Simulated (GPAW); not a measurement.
# BaF2 (Fm-3m): refractive index against wavelength

The refractive index of BaF2 (Fm-3m) below the direct gap (6.49 eV on the mesh) is read from one computed spectrum, n = √(Re ε).

The structure is cubic, space group Fm-3m (No. 225). Conventional cell: a = 6.200 Å, b = 6.200 Å, c = 6.200 Å, α = 90.00°, β = 90.00°, γ = 90.00°. Ba on site a is surrounded by 8 F at 2.68 Å. Around F on site c lie 4 Ba at 2.68 Å.

Method: GPAW 26.7.0, LDA, RPA, k-mesh 8×8×8, local fields up to 50 eV, Lorentzian half width 0.15 eV.

Launch of the response step: `OMP_NUM_THREADS=1 python df.py`. The run took 1.8 min, its band step included, on 1 thread of Arm Neoverse V1 (shared host).

| wavelength (nm) | photon energy E (eV) | n |
| --- | --- | --- |
| 633 | 1.959 | 1.5339 |
| 532 | 2.331 | 1.5392 |
| 450 | 2.755 | ? |
| 405 | 3.061 | 1.5529 |
| 365 | 3.397 | 1.5610 |
| 308 | 4.025 | 1.5799 |
| 266 | 4.661 | 1.6055 |

In the single-oscillator model n² − 1 = E₀E_d/(E₀² − E²), so 1/(n² − 1) = E₀/E_d − E²/(E₀E_d) is linear in E².

Working, on the rows shown:

| x = E² (eV²) | y = 1/(n² − 1) |
| --- | --- |
| 3.83641 | 0.739181 |
| 5.43137 | 0.730387 |
| 9.37179 | 0.708467 |
| 11.5384 | 0.696029 |
| 16.2043 | 0.668412 |
| 21.7255 | 0.633862 |

Means: x̄ = 11.351, ȳ = 0.69606. Σ(x − x̄)(y − ȳ) = -1.331, Σ(x − x̄)² = 226.6. Slope = -1.331 / 226.6 = -0.005874; intercept = ȳ − slope · x̄ = 0.76273. Turned back into n, the line misses the rows shown by at most 0.00097.

Problem. Fill in the last column of the withheld row.

Solution. At x = 7.5912 the line gives y = 0.71814, that is 1.5468. The run gave 1.5466, so the interpolation is off by 0.00016, 0.2 % of the range in the table.

Refitted with all rows, the slope is -0.005877 and the intercept 0.76281. These give E₀ = √(intercept/−slope) = 11.39 eV and E_d = E₀/intercept = 14.9 eV; E₀ is 1.8 times the direct gap. The electronic limit at long wavelengths, without lattice vibrations, is n = √(1 + 1/intercept) = 1.520. Excitons are left out; LDA gaps are as a rule too small. The values come from a sum over the points of one k-mesh and carry its error, which grows as the direct gap shrinks. This version of GPAW has incomplete matrix elements in the optical limit, which can lower ε − 1 by up to a tenth where first-row anions or d states rule. Spin-orbit coupling is left out.
